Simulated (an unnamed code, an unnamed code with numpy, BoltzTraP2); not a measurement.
## CdS (Greenockite): hole mobility, acoustic against temperature, fitted and tested on a withheld row

The database entry behind the starting cell differs from later determinations by our own check (about 0.35 % long), so it need not match the best structure at ambient conditions.

System: CdS (Greenockite), 2 Cd and 2 S in the cell, space group P6_3mc. Cell as run: a = 4.150, b = 4.150, c = 6.737 Å, angles 90.0, 90.0, 120.0°, 4 atoms. From the study “CdS (Greenockite): polar coupling, polarons and model mobilities”.

Method: DFT PBEsol, scalar-relativistic, plane waves, PAW (unnamed code). Settings shared by all rows: cutoff 420 eV. The relaxation-time mobilities include in-scattering, computed again from the inputs after a first pass without it. The continuum model cannot tell whether a carrier traps itself on a few atoms, as holes do in many halides and oxides. Two models stand side by side: the polaron model dresses the carrier and counts polar modes alone, while the relaxation-time model keeps the bare mass and adds acoustic and impurity scattering, so their mobilities need not agree. Hellwarth's formula also reads low where kT is well under the phonon energy, by about 3kT/2ħω. These are closed-form models on parabolic, isotropic bands, good for trends.

Models at n = N_ionised = 1e16 cm^-3; no intervalley or optical deformation scattering.

The table, with one value held back:

```
temperature (K)  hole mobility, acoustic (cm²/Vs)
            100                              3360
            150                              1830
            200                              1190
            300                                 ?
            400                               420
            500                               300
            700                               181
```

What hole mobility, acoustic should the row at temperature = 300 K hold? Fit a suitable law to the other rows.

**Law.** Phonon-limited mobilities often follow a power of the temperature over a limited range, a straight line of ln μ against ln T. Only rows from 200 K up are used. In symbols, ln μ = c0 + c1 ln T, with hole mobility, acoustic in cm²/Vs.

**Fit.** Least squares on 4 rows: the means are 6.01388 for ln T and 6.00608 for ln μ; the sums about the means are Sxx = 0.841449 and Sxy = -1.26498. So c1 = Sxy/Sxx = -1.5033 and c0 = 6.00608 − c1 × 6.01388 = 15.047.

```
temperature (K)    ln T    ln μ  computed     fit  computed − fit
            200  5.2983  7.0817      1190  1190.4            -0.4
            400  5.9915  6.0403       420   419.9             0.1
            500  6.2146  5.7038       300   300.2            -0.2
            700  6.5511  5.1985       181   181.0             0.0
```

The exponent is c1 = -1.5, so μ goes as T^-1.5 over this range. This recovers the T^(−3/2) law that the deformation-potential formula has built in.

**Prediction.** At temperature = 300 K, ln T = 5.7038, the fit gives ln μ = 6.4725, so the law predicts 647.1 cm²/Vs. The computed value is 646 cm²/Vs, 1.1 below the prediction (0.2 % of it). The row lies between fitted rows, so this is an interpolation.

Wall times in the study that this comes from, which may hold more runs than are used here (PBEsol, CdS, 4 atoms), all on 4 threads of Intel Xeon Platinum 8259CL at 2.50GHz (Skylake/Cascade Lake), shared host:

| program | run | k-mesh | cutoff | dense mesh | runs | wall time |
| --- | --- | --- | --- | --- | --- | --- |
| unnamed code | SCF | 6×6×4 | 420 eV | – | 1 | 8.5 s |
| unnamed code | relaxation of atoms | 9×9×4 | 420 eV | – | 1 | 13 s |
| unnamed code | SCF, dense-mesh levels and bands, from a saved state | 9×9×4 | 420 eV | 18×18×10 | 1 | 15 s |
| unnamed code | SCF and states at listed k-points, from a saved state | 9×9×4 | 420 eV | – | 1 | 7.7 s |
| BoltzTraP2 | BoltzTraP2 interpolation and integration | – | – | 18×18×10 | 1 | 7.9 s |
| unnamed code | relaxation of atoms and states at listed k-points | 6×6×4 | 420 eV | – | 6 | 3.5 to 8.6 s each |
| unnamed code | DFPT phonons | 9×9×4 | 420 eV | – | 1 | 90 s |

[Launcher and loader lines and one remark on files are left out of these logs.]

[Logs are printed without paths, hosts, clocks, repeated set-up lines and the standing remarks that a program may print on its own settings, such as how far it seeks lower states.]

[Hosts, paths, dates, database ids (printed as entryN), source tags and the programs' standing remarks are cut or masked in the printed files.]
